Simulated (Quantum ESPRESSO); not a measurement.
# BaS (Fm-3m): functionals and potentials for phonons, part 2 of 2

Aim: how far do the phonons of BaS (Fm-3m) hang on the functional and the potentials?

Quantum ESPRESSO 7.5; DFT LDA, scalar-relativistic, plane waves, PseudoDojo norm-conserving pseudopotentials.

So far, mean static dielectric tensor (ions relaxed, fixed cell): step 6 (zone-centre analysis) 14.5; step 11 (PBE PseudoDojo norm-conserving, cell volume +7.7 %) 15.2.

## Step 15: Self-consistent run for the response, PBEsol, PseudoDojo NC

Input file scf.in:

```
&control
   calculation = 'scf'
   prefix = 'x'
   outdir = './tmp'
   pseudo_dir = './pseudo'
   tprnfor = .true.
   tstress = .true.
/
&system
   ibrav = 0
   nat = 2
   ntyp = 2
   ecutwfc = 57.0
   occupations = 'fixed'
   nbnd = 10
/
&electrons
   conv_thr = 1.0d-12
   mixing_beta = 0.7
   electron_maxstep = 100
/
ATOMIC_SPECIES
 Ba    137.3270  Ba.upf
 S      32.0600  S.upf
CELL_PARAMETERS angstrom
     0.000000000    3.172964213    3.172964213
     3.172964213    0.000000000    3.172964213
     3.172964213    3.172964213    0.000000000
ATOMIC_POSITIONS crystal
 Ba     0.000000000   0.000000000   0.000000000
 S      0.500000000   0.500000000   0.500000000
K_POINTS automatic
 6 6 6 0 0 0
```

Started as:

```bash
$ OMP_NUM_THREADS=1 mpirun -n 4 pw.x -nk 4 -in scf.in > scf.out
```

Wall time 7.4 s (4 MPI ranks of Intel Xeon at 2.70GHz, shared host); 28 s of CPU time.

This step gave:

```
pressure : -0.001 GPa
```

## Step 16: Zone-centre response, PBEsol, PseudoDojo NC

It starts from a fresh copy of the ground state of step 15.

Input file ph.in:

```
phonons
&inputph
   prefix = 'x'
   outdir = './tmp'
   fildyn = 'g.dyn'
   tr2_ph = 1.0d-18
   epsil = .true.
/
0.000000000000 0.000000000000 0.000000000000
```

Started as:

```bash
$ OMP_NUM_THREADS=1 mpirun -n 4 ph.x -nk 4 -in ph.in > ph.out
```

Elapsed: 77 s, on 4 MPI ranks; 5.1 min of CPU time.

This step gave:

| Quantity | Value |
| --- | --- |
| miss of the charge sum rule | 0.01146 e |
| largest acoustic frequency at the zone centre before the sum rule | -2.49 cm⁻¹ |
| highest optical zone-centre mode (no LO-TO term) | 145.9 cm⁻¹ |
| lowest optical zone-centre mode | 145.9 cm⁻¹ |
| mean high-frequency dielectric constant | 5.090 |
| largest Born charge in size (third of the trace) | 2.637 e |

Born charge (rows field, columns displacement), before the sum rule (e), principal values of the symmetric part by kind of site:

```tsv
atom	atoms with these values	low	middle	high	mean
Ba1	1	2.63	2.63	2.63	2.63
S2	1	-2.64	-2.64	-2.64	-2.64
```

In full for S2:

```
-2.64  0.00  0.00
 0.00 -2.64  0.00
 0.00  0.00 -2.64
```

The acoustic modes at Γ come out as far as 2.5 cm⁻¹ from zero, where they should vanish, a small numerical error; the Born charges miss their sum rule by 0.011 e, which is good.

## Step 17: Zone-centre analysis, PBEsol, PseudoDojo NC

Input file dynmat.in:

```
&input
   fildyn = 'g.dyn'
   asr = 'simple'
   fileig = 'dynmat.eig'
   lperm = .true.
/
```

Started as:

```bash
$ dynmat.x -in dynmat.in > dynmat.out
```

It took 0.67 s on 1 thread.

Read from the output:

```
mean static dielectric constant : 14.73
```

Unit eigenvectors of the mass-weighted matrix after the sum rule; no LO-TO term. The modes at Γ (shares of kinetic energy by element, %):

```tsv
mode	frequency (cm⁻¹)	symmetry	Ba %	S %
1	0.0	acoustic	81	19
2	0.0	acoustic	81	19
3	0.0	acoustic	81	19
4	145.9	T1u	19	81
5	145.9	T1u	19	81
6	145.9	T1u	19	81
```

With PBEsol and PseudoDojo NC the highest optical mode lies at 146 cm⁻¹, -4.2 % from the first level, in a cell 2.9 % larger.

## Step 18: Check by a frozen phonon, PBEsol, PseudoDojo NC

Input file frozen.in:

```
&control
   calculation = 'scf'
   prefix = 'x'
   outdir = './tmp'
   pseudo_dir = './pseudo'
   tprnfor = .true.
/
&system
   ibrav = 0
   nat = 2
   ntyp = 2
   ecutwfc = 57.0
   occupations = 'fixed'
   nbnd = 10
/
&electrons
   conv_thr = 1.0d-11
   mixing_beta = 0.7
   electron_maxstep = 100
/
ATOMIC_SPECIES
 Ba    137.3270  Ba.upf
 S      32.0600  S.upf
CELL_PARAMETERS angstrom
     0.000000000    3.172964213    3.172964213
     3.172964213    0.000000000    3.172964213
     3.172964213    3.172964213    0.000000000
ATOMIC_POSITIONS crystal
 Ba     0.000551891  -0.000551891  -0.000551891
 S      0.497636280   0.502363720   0.502363720
K_POINTS automatic
 6 6 6 0 0 0
```

Started as:

```bash
$ OMP_NUM_THREADS=1 mpirun -n 4 pw.x -nk 4 -in frozen.in > frozen.out
```

Run time: 9.2 s. Hardware: 4 MPI ranks.

Numbers from this step:

- gap on the k-mesh: 1.988 eV
- frequency from the forces: 146 cm⁻¹
- frequency from linear response: 145.9 cm⁻¹

The forces give 146.0 cm⁻¹ against 145.9 cm⁻¹ from linear response after the sum rule.

## Step 19: Modes along a direction of q (0 0 1)

Input file dynmat.in:

```
&input
   fildyn = 'g.dyn'
   asr = 'simple'
   fileig = 'dynmat.eig'
   q(1) = 0.0
   q(2) = 0.0
   q(3) = 1.0
/
```

Started as:

```bash
$ dynmat.x -in dynmat.in > dynmat.out
```

Elapsed: 0.69 s, on 1 thread.

Numbers from this step:

```yaml
highest_mode_moved_by_the_lo_to_term: 248.2 cm⁻¹
```

Zone-centre frequencies as printed; negative means imaginary. Modes:

```tsv
mode	frequency (cm⁻¹)
1	0
2	0
3	0
4	145.9
5	145.9
6	248.2
```

The field moves one mode, from 146 to 248 cm⁻¹; the others stay.

## Step 20: The ladder

Simple sum rule. Levels:

```tsv
functional	potentials	ecutwfc (Ry)	k mesh	volume (Å³/atom)	pressure (GPa)	gap (eV)	optical mode 1 (cm⁻¹)	optical mode 2 (cm⁻¹)	optical mode 3 (cm⁻¹)	mean ε∞	CPU time (s)
LDA	PseudoDojo norm-conserving	57	6x6x6	31.04	0	1.861	152.4	152.4	152.4	5.26	270.6
PBE	PseudoDojo norm-conserving	57	6x6x6	33.42	0	2.185	136.2	136.2	136.2	4.817	313.8
PBEsol	PseudoDojo norm-conserving	57	6x6x6	31.94	0	1.987	145.9	145.9	145.9	5.09	332.1
```

## Step 21: What came out

```
space group after relaxation                                                        : Fm-3m
volume per atom                                                                     : 31.0 Å³
gap on the k-mesh                                                                   : 1.86 eV
highest optical zone-centre mode (no LO-TO term)                                    : 152.4 cm⁻¹
highest mode moved by the LO-TO term                                                : 253.0 cm⁻¹
mean high-frequency dielectric constant                                             : 5.26
largest Born charge in size (third of the trace)                                    : 2.66 e
mean static dielectric constant                                                     : 14.5
imaginary optical modes at the zone centre, first level (no q mesh in this session) : none
highest listed optical mode, LDA with PseudoDojo NC                                 : 152.4 cm⁻¹
highest listed optical mode, PBE with PseudoDojo NC                                 : 136.2 cm⁻¹
highest listed optical mode, PBEsol with PseudoDojo NC                              : 145.9 cm⁻¹
```

In words: Counted from their means, the levels span 7.4 % in volume and 11.1 % in the highest listed mode. Levels with a larger cell give a softer mode. ε∞ runs from 4.817 to 5.26 over the levels. At the LDA level the optical modes of BaS (Fm-3m) at the zone centre (no LO-TO term) lie at 152 cm⁻¹. Along the directions run, the highest mode that the macroscopic field moves lies at 253 cm⁻¹. Lattice motion raises the mean dielectric constant from 5.260 to 14.50. The Born charge of S is -2.659 e against a formal charge of -2, somewhat above it. The Lyddane-Sachs-Teller relation holds: (ωLO/ωTO)² is 2.76 and ε₀/ε∞ is 2.76. These are harmonic frequencies at zero temperature: anharmonic shifts and linewidths and thermal expansion are left out. Spin-orbit coupling is left out, which can matter for the heavy elements here.

[Host names and launcher messages were left out of these logs when they were recorded.]

[Logs are printed without paths, hosts, clocks, repeated set-up lines and the standing remarks that a program may print on its own settings, such as how far it seeks lower states.]

[Hosts, paths, dates, database ids (printed as entryN), source tags and the programs' standing remarks are cut or masked in the printed files.]
